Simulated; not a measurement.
# CeSi2Rh3: which magnetic order is lowest, part 2 of 2

Does CeSi2Rh3 prefer parallel or opposed moments?

Plane-wave spin-polarised DFT; first run at PBE with U = 6 eV on Ce f; each input names its own settings.

So far. Step 2 (Start 1: ferro ++): The run ends ferromagnetic, with moments up to 0.997 μB.

In doubt: a part-filled 4f shell, where there is one, can sit in one of many states (step 3), so energies may not be the lowest and differences between runs may mislead.

## 3. Start 2: antiferro +−

Level of this step: PBE with U = 6 eV on Ce f; plane-wave spin-polarised DFT, collinear, default PAW files, self-consistent single point.

Now an order with opposed moments, at the same cutoff and smearing.

The shells start from the occupation matrices of the lowest run so far, in the hope that the orders share one orbital state.

The input, input.yaml:

```yaml
crystal:
  lattice:
    - [-3.5623233396, 4.8669887973, 2.8014989227]
    - [3.5623233396, -4.8669887973, 2.8014989227]
    - [3.5623233396, 4.8669887973, -2.8014989227]
  atoms:
    - { symbol: Ce, position: [0.04047209, 0.29047209, 0.75], spin: 1.0 }
    - { symbol: Ce, position: [0.95952791, 0.70952791, 0.25], spin: -1.0 }
    - { symbol: Si, position: [0.72634965, 0.80421435, 0.9221353] }
    - { symbol: Si, position: [0.27365035, 0.19578565, 0.0778647] }
    - { symbol: Si, position: [0.38207904, 0.80421435, 0.5778647] }
    - { symbol: Si, position: [0.61792096, 0.19578565, 0.4221353] }
    - { symbol: Rh, position: [0.5, 0.0, 0.0] }
    - { symbol: Rh, position: [0.5, 0.5, 0.5] }
    - { symbol: Rh, position: [0.0, 0.2847681, 0.2847681] }
    - { symbol: Rh, position: [0.0, 0.7152319, 0.7152319] }
    - { symbol: Rh, position: [0.5, 0.7152319, 0.2152319] }
    - { symbol: Rh, position: [0.5, 0.2847681, 0.7847681] }
magnetization:
  spin_polarized: true
kpoints:
  mp_grid: { grid: [8, 8, 8] }
hamiltonian:
  xc: pbe
  hubbard:
    occupation_matrices:
      a0_more:
        matrix:
          - [0.0081, 0.0, 0.0, 0.0023, -0.0001, 0.0, 0.0]
          - [0.0, 0.2029, -0.2765, 0.0, 0.0, -0.2754, -0.0185]
          - [0.0, -0.2765, 0.3997, 0.0, 0.0, 0.3943, 0.0273]
          - [0.0023, 0.0, 0.0, 0.0068, 0.0002, 0.0, 0.0]
          - [-0.0001, 0.0, 0.0, 0.0002, 0.0093, 0.0, 0.0]
          - [0.0, -0.2754, 0.3943, 0.0, 0.0, 0.4039, 0.0267]
          - [0.0, -0.0185, 0.0273, 0.0, 0.0, 0.0267, 0.0076]
      a0_less:
        matrix:
          - [0.0075, 0.0, 0.0, 0.0022, 0.0, 0.0, 0.0]
          - [0.0, 0.0069, 0.0002, 0.0, 0.0, 0.0022, 0.0]
          - [0.0, 0.0002, 0.0058, 0.0, 0.0, -0.0002, 0.0006]
          - [0.0022, 0.0, 0.0, 0.0062, 0.0, 0.0, 0.0]
          - [0.0, 0.0, 0.0, 0.0, 0.0083, 0.0, 0.0]
          - [0.0, 0.0022, -0.0002, 0.0, 0.0, 0.0064, 0.0]
          - [0.0, 0.0, 0.0006, 0.0, 0.0, 0.0, 0.0055]
      a1_more:
        matrix:
          - [0.0081, 0.0, 0.0, 0.0023, 0.0001, 0.0, 0.0]
          - [0.0, 0.2029, 0.2765, 0.0, 0.0, -0.2754, 0.0185]
          - [0.0, 0.2765, 0.3997, 0.0, 0.0, -0.3943, 0.0273]
          - [0.0023, 0.0, 0.0, 0.0068, -0.0002, 0.0, 0.0]
          - [0.0001, 0.0, 0.0, -0.0002, 0.0093, 0.0, 0.0]
          - [0.0, -0.2754, -0.3943, 0.0, 0.0, 0.4039, -0.0267]
          - [0.0, 0.0185, 0.0273, 0.0, 0.0, -0.0267, 0.0076]
      a1_less:
        matrix:
          - [0.0075, 0.0, 0.0, 0.0022, 0.0, 0.0, 0.0]
          - [0.0, 0.0069, -0.0002, 0.0, 0.0, 0.0022, 0.0]
          - [0.0, -0.0002, 0.0058, 0.0, 0.0, 0.0002, 0.0006]
          - [0.0022, 0.0, 0.0, 0.0062, 0.0, 0.0, 0.0]
          - [0.0, 0.0, 0.0, 0.0, 0.0083, 0.0, 0.0]
          - [0.0, 0.0022, 0.0002, 0.0, 0.0, 0.0064, 0.0]
          - [0.0, 0.0, 0.0006, 0.0, 0.0, 0.0, 0.0055]
    sites:
      - { site: 0, l: f, u_eff: 6.0, starting_ns: [{ spin: up, occupation_matrix: a0_more }, { spin: down, occupation_matrix: a0_less }] }
      - { site: 1, l: f, u_eff: 6.0, starting_ns: [{ spin: up, occupation_matrix: a1_less }, { spin: down, occupation_matrix: a1_more }] }
scf:
  occupations: { method: fermi_dirac, width: 0.15 }
  lower_state_search: "off"
checkpoint:
  write: ground.run
  compress: false
  write_wavefunctions: false
  write_every: 100000
```

Command:

```console
> dft run input.yaml --threads 8 --pin off --max-ram 15360MiB --backend cpu --events-out ev --progress --plain --runs-dir out
```

Numbers of over 12 decimals in the logs are rounded to 6 here.

The log of the run:

```text
Warning: crystal.symmetry: narrowed to the stabiliser of the occupation matrices — unitary ops 4 → 2, anti-unitary 4 → 2; lowered by the specified shells (site 0, l: f), (site 1, l: f); largest admitted image defect 6.1e-16, smallest excluded 7.9e-1 — at a splitting's scale: the group the occupation matrices' own texture admits
[...]
band count auto-derived: 90, from the close of a first SCF at 87 (N_el = 142.0; filled up to band 71; 87 by the electrons, moments and atoms)
[...]
Crystal: 12 atoms, lattice volume = 194.287 Å³
Basis set: ecut = 420 eV, 3811 PW (Γ)
Bands: 87, of which v1, the nominal top of the filled ones, is band 71 counted from 1 (70 counted from 0)
Symmetry: 2 space group operations
k-points: 150 of 512 (time reversal used)
[...]
Starting moments: Σ|m| = 2 μB on 2 of 12 sites
[...]
SCF iter   1: F=—  HF=-54131.713063 eV  |F-HF|=—  |Δ(HF+E_count)|=         —  Δρ=8.46e-2 (↑8.46e-2 ↓8.46e-2)  dr2=5.47e1  dr2_m=1.01e0  M=-0.000 μB ∫|m|=1.987 μB  β_m=1.00  ethr=3.10e-3  ⟨swp⟩=7.8  Hψ=108695  notcnv=0
[...]
SCF iter   6: F=—  HF=-54122.548374 eV  |F-HF|=—  |Δ(HF+E_count)|=   1.66e-2  Δρ=5.79e-4 (↑5.79e-4 ↓5.79e-4)  dr2=2.32e-3  dr2_m=4.41e-5  M=-0.000 μB ∫|m|=2.148 μB  β_m=0.30  ethr=2.62e-5  ⟨swp⟩=4.4  Hψ=54317  notcnv=0  defer=13
[...]
spin-set hold released at iteration 6 (site moments contracting): the magnetisation degrees of freedom join the quasi-Newton model from the next iteration; the mixer history was flushed
SCF iter   7: F=—  HF=-54122.558940 eV  |F-HF|=—  |Δ(HF+E_count)|=   1.06e-2  Δρ=4.05e-4 (↑4.05e-4 ↓4.04e-4)  dr2=9.44e-4  dr2_m=1.06e-5  M=-0.000 μB ∫|m|=2.148 μB  β_m=0.64  ethr=1.64e-6  ⟨swp⟩=2.7  Hψ=51797  notcnv=0  defer=5
[...]
SCF iter  16: F=-54122.570181 eV  HF=-54122.570181 eV  |F-HF|=1.70e-8  |Δ(HF+E_count)|=   7.52e-7  Δρ=1.86e-6 (↑1.86e-6 ↓1.86e-6)  dr2=2.59e-8  dr2_m=5.37e-10  M=-0.000 μB ∫|m|=2.147 μB  ethr=4.92e-11  ⟨swp⟩=2.9  Hψ=90693  notcnv=0
SCF 1, on 87 bands, converged in 16 iterations: F = -54122.570181 eV; the run's SCF on all bands comes behind
[...]
The result of the SCF on 87 bands, without forces or a stress, told ahead of the SCF on all bands, whose result is the run's:
SCF converged after 16 iterations
Magnetization: -0.0000 μB (71.0000 up, 71.0000 down)
Absolute magnetization: 2.1106 μB (∫|ρ↑−ρ↓|, with the PAW one-centre terms)
[...]
Per-site moments (μB) at R_I (Å): [(0.984391, 1.281515), (-0.984391, 1.281515), (-0.000147883, 0.996108), (0.00014789, 0.996108), (-0.000147883, 0.996108), (0.00014789, 0.996108), (-8.611131049864656e-9, 1.016485), (-8.611131358075936e-9, 1.016485), (-1.599988386758076e-8, 0.996108), (-1.2471287278679506e-8, 0.996108), (-1.5999884051677044e-8, 0.996108), (-1.24712872334426e-8, 0.996108)]
Free energy (F): -54122.570181 eV
[...]
Internal energy: -54122.330109 eV  (E = F + TS)
E sigma→0 (E₀):  -54122.450145 eV
Entropy (-TS):   -0.240072 eV (-20.006 meV/atom)
Fermi energy:    17.108577 eV
[...]
--- Specified on-site occupations, and those of the state reported ---
  electrons in the specified blocks: 2.1698 specified, 2.1707 found
  site 0 (l=f) ↑: largest change of an orbital's occupation 0.0018; electrons 1.0383 specified, 1.0384 found; spectral distance 0.0004
  site 1 (l=f) ↓: largest change of an orbital's occupation 0.0018; electrons 1.0383 specified, 1.0384 found; spectral distance 0.0004
[...]
--- Band table (eV; the first three rows and the last of 300) ---
  k-point 0 ↑: bands = [... 67 lower, 15.8506, 15.8916, 16.3129, 17.0095, 17.1637, 18.0464, 18.1017, 18.1338, ... 12 higher]
  k-point 1 ↑: bands = [... 67 lower, 15.9195, 16.1297, 16.3664, 16.8325, 17.3984, 18.0065, 18.0433, 18.2364, ... 12 higher]
  k-point 2 ↑: bands = [... 67 lower, 16.0098, 16.3718, 16.5459, 16.8204, 17.6921, 17.8790, 17.9139, 18.0897, ... 12 higher]
  k-point 149 ↓: bands = [... 67 lower, 15.6157, 15.7819, 15.9858, 16.4189, 16.5406, 17.2247, 17.5790, 17.6705, ... 12 higher]
Bands: 90, of which v1, the nominal top of the filled ones, is band 71 counted from 1 (70 counted from 0)
[...]
Starting moments: Σ|m| = 2 μB on 2 of 12 sites; this step starts from the density that it was given
iter 1 solved again at ethr=5.04e-7 eV; its pass at ethr=3.10e-3 eV (dr2=7.15e-4 eV) is discarded
SCF iter   1: F=—  HF=-54122.570183 eV  |F-HF|=—  |Δ(HF+E_count)|=         —  Δρ=1.91e-6 (↑1.91e-6 ↓1.91e-6)  dr2=2.59e-8  dr2_m=5.56e-10  M=-0.000 μB ∫|m|=2.147 μB  β_m=0.30  ethr=5.04e-7  ⟨swp⟩=4.0  Hψ=175148  notcnv=0
eigensolver tolerance schedule: the retry pair's looser diagonalisation over-reported the residual by 27663.74 of it (diagonalisation noise at an unbounded share of the residual, at the tolerance the schedule requests for it); recorded, not acted on — ethr = c·dr2/N_el stays at c = 1.0e-1
[...]
SCF iter   2: F=-54122.570181 eV  HF=-54122.570181 eV  |F-HF|=3.07e-8  |Δ(HF+E_count)|=   1.72e-6  Δρ=1.23e-6 (↑1.23e-6 ↓1.23e-6)  dr2=7.58e-9  dr2_m=5.25e-10  M=-0.000 μB ∫|m|=2.147 μB  ethr=1.82e-11  ⟨swp⟩=11.7  Hψ=135943  notcnv=0
SCF 2 converged in 2 iterations: F = -54122.570181 eV  dr2 = 7.58e-9
SCF converged after 18 iterations (16 of them on 87 bands)
Magnetization: -0.0000 μB (71.0000 up, 71.0000 down)
Absolute magnetization: 2.1106 μB (∫|ρ↑−ρ↓|, with the PAW one-centre terms)
[...]
Per-site moments (μB) at R_I (Å): [(0.984391, 1.281515), (-0.984391, 1.281515), (-0.000147905, 0.996108), (0.000147907, 0.996108), (-0.000147905, 0.996108), (0.000147907, 0.996108), (-5.889676215892838e-9, 1.016485), (-5.889676228783467e-9, 1.016485), (-8.08727637134702e-9, 0.996108), (-4.936630463596717e-9, 0.996108), (-8.087276443884433e-9, 0.996108), (-4.9366305282894275e-9, 0.996108)]
Free energy (F): -54122.570181 eV
[...]
Internal energy: -54122.330110 eV  (E = F + TS)
E sigma→0 (E₀):  -54122.450146 eV
Entropy (-TS):   -0.240071 eV (-20.006 meV/atom)
Fermi energy:    17.108569 eV
[...]
--- Specified on-site occupations, and those of the state reported ---
  electrons in the specified blocks: 2.1698 specified, 2.1707 found
[...]
--- Band table (eV; the first three rows and the last of 300) ---
  k-point 0 ↑: bands = [... 67 lower, 15.8506, 15.8916, 16.3129, 17.0095, 17.1637, 18.0464, 18.1017, 18.1338, ... 15 higher]
  k-point 1 ↑: bands = [... 67 lower, 15.9195, 16.1297, 16.3664, 16.8325, 17.3984, 18.0065, 18.0433, 18.2364, ... 15 higher]
  k-point 2 ↑: bands = [... 67 lower, 16.0098, 16.3717, 16.5459, 16.8204, 17.6921, 17.8790, 17.9139, 18.0897, ... 15 higher]
  k-point 149 ↓: bands = [... 67 lower, 15.6157, 15.7819, 15.9858, 16.4189, 16.5405, 17.2247, 17.5790, 17.6705, ... 15 higher]
Occupation matrices written to <dir>
```

The job ended after 5.1 min (8 threads of Arm Neoverse V1, shared host; peak memory 4.4 GiB; 40 min of CPU time).

Site moment by atom:

```
atom  site moment (μB)
 Ce1             0.984
 Ce2            -0.984
 Si3             0.000
 Si4             0.000
 Si5             0.000
 Si6             0.000
 Rh7             0.000
 Rh8             0.000
 Rh9             0.000
Rh10             0.000
Rh11             0.000
Rh12             0.000
```

The run ends antiferromagnetic, with moments up to 0.984 μB, 0.332 meV an atom above the first run in free energy.

## 4. Order 3, typed as antiferro q=(0,1/2,0) +−+−

Wavevectors q are in fractions of the reciprocal vectors of the first cell as typed.

The shells start from the occupation matrices of the lowest run so far, in the hope that the orders share one orbital state.

The cell is doubled to 24 atoms to hold this order.

Changes to input.yaml since step 3:

```diff
@@ -3,17 +3,29 @@
     - [-3.5623233396, 4.8669887973, 2.8014989227]
-    - [3.5623233396, -4.8669887973, 2.8014989227]
+    - [7.1246466792, -9.7339775946, 5.6029978454]
     - [3.5623233396, 4.8669887973, -2.8014989227]
   atoms:
-    - { symbol: Ce, position: [0.04047209, 0.29047209, 0.75], spin: 1.0 }
-    - { symbol: Ce, position: [0.95952791, 0.70952791, 0.25], spin: -1.0 }
-    - { symbol: Si, position: [0.72634965, 0.80421435, 0.9221353] }
-    - { symbol: Si, position: [0.27365035, 0.19578565, 0.0778647] }
-    - { symbol: Si, position: [0.38207904, 0.80421435, 0.5778647] }
-    - { symbol: Si, position: [0.61792096, 0.19578565, 0.4221353] }
+    - { symbol: Ce, position: [0.04047209, 0.145236045, 0.75], spin: 1.0 }
+    - { symbol: Ce, position: [0.04047209, 0.645236045, 0.75], spin: -1.0 }
+    - { symbol: Ce, position: [0.95952791, 0.354763955, 0.25], spin: 1.0 }
+    - { symbol: Ce, position: [0.95952791, 0.854763955, 0.25], spin: -1.0 }
+    - { symbol: Si, position: [0.72634965, 0.402107175, 0.9221353] }
+    - { symbol: Si, position: [0.72634965, 0.902107175, 0.9221353] }
+    - { symbol: Si, position: [0.27365035, 0.097892825, 0.0778647] }
+    - { symbol: Si, position: [0.27365035, 0.597892825, 0.0778647] }
+    - { symbol: Si, position: [0.38207904, 0.402107175, 0.5778647] }
+    - { symbol: Si, position: [0.38207904, 0.902107175, 0.5778647] }
+    - { symbol: Si, position: [0.61792096, 0.097892825, 0.4221353] }
+    - { symbol: Si, position: [0.61792096, 0.597892825, 0.4221353] }
     - { symbol: Rh, position: [0.5, 0.0, 0.0] }
-    - { symbol: Rh, position: [0.5, 0.5, 0.5] }
-    - { symbol: Rh, position: [0.0, 0.2847681, 0.2847681] }
-    - { symbol: Rh, position: [0.0, 0.7152319, 0.7152319] }
-    - { symbol: Rh, position: [0.5, 0.7152319, 0.2152319] }
-    - { symbol: Rh, position: [0.5, 0.2847681, 0.7847681] }
+    - { symbol: Rh, position: [0.5, 0.5, 0.0] }
+    - { symbol: Rh, position: [0.5, 0.25, 0.5] }
+    - { symbol: Rh, position: [0.5, 0.75, 0.5] }
+    - { symbol: Rh, position: [0.0, 0.14238405, 0.2847681] }
+    - { symbol: Rh, position: [0.0, 0.64238405, 0.2847681] }
+    - { symbol: Rh, position: [0.0, 0.35761595, 0.7152319] }
+    - { symbol: Rh, position: [0.0, 0.85761595, 0.7152319] }
+    - { symbol: Rh, position: [0.5, 0.35761595, 0.2152319] }
+    - { symbol: Rh, position: [0.5, 0.85761595, 0.2152319] }
+    - { symbol: Rh, position: [0.5, 0.14238405, 0.7847681] }
+    - { symbol: Rh, position: [0.5, 0.64238405, 0.7847681] }
 magnetization:
@@ -21,3 +33,3 @@
 kpoints:
-  mp_grid: { grid: [8, 8, 8] }
+  mp_grid: { grid: [8, 4, 8] }
 hamiltonian:
@@ -64,3 +76,5 @@
       - { site: 0, l: f, u_eff: 6.0, starting_ns: [{ spin: up, occupation_matrix: a0_more }, { spin: down, occupation_matrix: a0_less }] }
-      - { site: 1, l: f, u_eff: 6.0, starting_ns: [{ spin: up, occupation_matrix: a1_less }, { spin: down, occupation_matrix: a1_more }] }
+      - { site: 1, l: f, u_eff: 6.0, starting_ns: [{ spin: up, occupation_matrix: a0_less }, { spin: down, occupation_matrix: a0_more }] }
+      - { site: 2, l: f, u_eff: 6.0, starting_ns: [{ spin: up, occupation_matrix: a1_more }, { spin: down, occupation_matrix: a1_less }] }
+      - { site: 3, l: f, u_eff: 6.0, starting_ns: [{ spin: up, occupation_matrix: a1_less }, { spin: down, occupation_matrix: a1_more }] }
 scf:
```

The log of the run:

```text
Warning: crystal.symmetry: narrowed to the stabiliser of the occupation matrices — unitary ops 4 → 2, anti-unitary 4 → 2; lowered by the specified shells (site 0, l: f), (site 1, l: f), (site 2, l: f), (site 3, l: f); largest admitted image defect 9.4e-16, smallest excluded 7.9e-1 — at a splitting's scale: the group the occupation matrices' own texture admits
[...]
SCF iter  17: F=—  HF=-108245.143334 eV  |F-HF|=—  |Δ(HF+E_count)|=   3.23e-7  Δρ=1.99e-6 (↑1.99e-6 ↓1.99e-6)  dr2=7.97e-8  dr2_m=1.53e-9  M=0.000 μB ∫|m|=4.358 μB  β_m=1.00  ethr=1.88e-11  ⟨swp⟩=3.4  Hψ=36757  notcnv=0
SCF iter  18: F=—  HF=-108245.143334 eV  |F-HF|=—  |Δ(HF+E_count)|=   4.56e-7  Δρ=1.83e-6 (↑1.83e-6 ↓1.83e-6)  dr2=4.41e-8  dr2_m=1.87e-9  M=0.000 μB ∫|m|=4.358 μB  β_m=1.00  ethr=1.88e-11  ⟨swp⟩=4.8  Hψ=39581  notcnv=0
SCF iter  19: F=—  HF=-108245.143335 eV  |F-HF|=—  |Δ(HF+E_count)|=   5.08e-7  Δρ=1.17e-6 (↑1.17e-6 ↓1.17e-6)  dr2=7.13e-9  dr2_m=2.01e-9  M=0.000 μB ∫|m|=4.358 μB  β_m=1.00  ethr=1.55e-11  ⟨swp⟩=4.4  Hψ=38970  notcnv=0
```

The job ended after 6.3 min (8 threads; peak memory 8.2 GiB).

Residual by cycle:

cycle, log10 residual and a bar from the least value:
```
        1        2.0 ##############################
        3        0.3 #########################
        4       -0.6 ######################
        6       -2.4 #################
        8       -3.0 ###############
        9       -4.1 ############
       11       -4.8 ##########
       12       -6.0 ######
       14       -6.6 #####
       16       -7.3 ###
       17       -7.1 ###
       19       -8.1
```

The run was cut off at its time limit.

After 19 cycles the residual stands at 7.1e-9.

## 5. Order 4, typed as antiferro q=(0,1/2,1/2) +−+−

To compare like with like, the orbital state of the lowest run so far is carried over.

The cell is doubled to 24 atoms to hold this order.

input.yaml, the sections that differ from step 4:

```yaml
crystal:
  lattice:
    - [-3.5623233396, 4.8669887973, 2.8014989227]
    - [7.1246466792, -9.7339775946, 5.6029978454]
    - [7.1246466792, 0.0, 0.0]
  atoms:
    - { symbol: Ce, position: [0.04047209, 0.770236045, 0.75], spin: 1.0 }
    - { symbol: Ce, position: [0.04047209, 0.270236045, 0.75], spin: -1.0 }
    - { symbol: Ce, position: [0.95952791, 0.229763955, 0.25], spin: 1.0 }
    - { symbol: Ce, position: [0.95952791, 0.729763955, 0.25], spin: -1.0 }
    - { symbol: Si, position: [0.72634965, 0.941039525, 0.9221353] }
    - { symbol: Si, position: [0.72634965, 0.441039525, 0.9221353] }
    - { symbol: Si, position: [0.27365035, 0.058960475, 0.0778647] }
    - { symbol: Si, position: [0.27365035, 0.558960475, 0.0778647] }
    - { symbol: Si, position: [0.38207904, 0.113174825, 0.5778647] }
    - { symbol: Si, position: [0.38207904, 0.613174825, 0.5778647] }
    - { symbol: Si, position: [0.61792096, 0.886825175, 0.4221353] }
    - { symbol: Si, position: [0.61792096, 0.386825175, 0.4221353] }
    - { symbol: Rh, position: [0.5, 0.0, 0.0] }
    - { symbol: Rh, position: [0.5, 0.5, 0.0] }
    - { symbol: Rh, position: [0.5, 0.0, 0.5] }
    - { symbol: Rh, position: [0.5, 0.5, 0.5] }
    - { symbol: Rh, position: [0.0, 0.0, 0.2847681] }
    - { symbol: Rh, position: [0.0, 0.5, 0.2847681] }
    - { symbol: Rh, position: [0.0, 0.0, 0.7152319] }
    - { symbol: Rh, position: [0.0, 0.5, 0.7152319] }
    - { symbol: Rh, position: [0.5, 0.25, 0.2152319] }
    - { symbol: Rh, position: [0.5, 0.75, 0.2152319] }
    - { symbol: Rh, position: [0.5, 0.75, 0.7847681] }
    - { symbol: Rh, position: [0.5, 0.25, 0.7847681] }
# magnetization, kpoints, hamiltonian, scf, checkpoint: as in step 4
```

The log of the run:

```text
Warning: crystal.symmetry: narrowed to the stabiliser of the occupation matrices — unitary ops 4 → 2, anti-unitary 4 → 2; lowered by the specified shells (site 0, l: f), (site 1, l: f), (site 2, l: f), (site 3, l: f); largest admitted image defect 6.7e-16, smallest excluded 7.9e-1 — at a splitting's scale: the group the occupation matrices' own texture admits
[...]
k-point 77 ↓: bands = [... 138 lower, 15.7732, 15.7754, 16.1598, 16.1682, 17.4982, 17.5143, 17.6280, 17.6573, ... 27 higher]
Bands: 178, of which v1, the nominal top of the filled ones, is band 142 counted from 1 (141 counted from 0)
Initial density: handed on by an earlier stage of this run
Starting moments: Σ|m| = 4 μB on 4 of 24 sites; this step starts from the density that it was given
[key lines of the parts left out:]
SCF converged after 16 iterations
Magnetization: 0.0000 μB (142.0000 up, 142.0000 down)
Free energy (F): -108245.140531 eV
Fermi energy:    17.108548 eV
```

Elapsed: 6.3 min, on 8 threads; peak memory 8.3 GiB.

The run was cut off at the time limit after its SCF loop had closed; no result of it is taken.

## 6. Energies of the orders

Lowest of the starts tried; no proof of the ground state. Ranking, by row:

```
 typed order        final state  order kept  energy over the lowest (meV an atom)  energy (meV a magnetic atom)  largest moment (μB)  net moment (μB a cell)  atoms
    ferro ++      ferromagnetic         yes                                     0                             0                0.997                   2.054     12
antiferro +-  antiferromagnetic         yes                                 0.332                         1.994                0.984                       0     12
```

## 7. Outcome

| Item | Value |
| --- | --- |
| lowest state found | ferromagnetic (typed ferro ++) |
| largest site moment in that state | 0.997 μB |
| net moment a cell in that state | 2.05 μB |
| next state | antiferromagnetic, 1.99 meV a magnetic atom higher |

In words: Of the runs that finished, the ferromagnetic state from the start «ferro ++» lies lowest, with moments up to 0.997 μB, 2.0 meV a magnetic atom below the next, an antiferromagnetic state. The two lowest states lie so close that the mesh, the functional or spin–orbit coupling could swap them. The moments on Ce change by no more than 2 % between the orders, so they keep their size. Not in the ranking, since the run did not finish: «antiferro q=(0,1/2,0) +−+−» and «antiferro q=(0,1/2,1/2) +−+−». These are free energies at a smearing of 0.15 eV; extrapolated to zero width the step to the next state is 1.42 meV a magnetic atom.

To bear in mind: Only free energies at a smearing of 0.15 eV are compared; with states at the Fermi level the differences shift at zero width. Only 2 distinct end states were reached, which is no proof of the ground state: further patterns and wavevectors are not in the ranking. The cell is a computed entry of a database, at its computed volume; whether it is the phase that this substance takes at low temperature was not checked, so the results belong to this structure alone. Compounds of Ce, Sm and Yb can be of mixed valence; a U then imposes a local moment that the real crystal need not have. Open f shells have many stationary orbital fillings and no spin–orbit coupling acts here, so the state need not be the lowest and spin-only moments miss the orbital part.

[Logs and program files are shortened in this print: banners, set-up blocks, solver, clock and traceback lines can be left out without a mark of their own.]

[Logs are printed without paths, hosts, clocks, repeated set-up lines and the standing remarks that a program may print on its own settings, such as how far it seeks lower states.]

[Hosts, paths, dates, database ids (printed as entryN), source tags and the programs' standing remarks are cut or masked in the printed files.]

[Where a cell is said to come from a database of computed structures, the database is the Materials Project.]
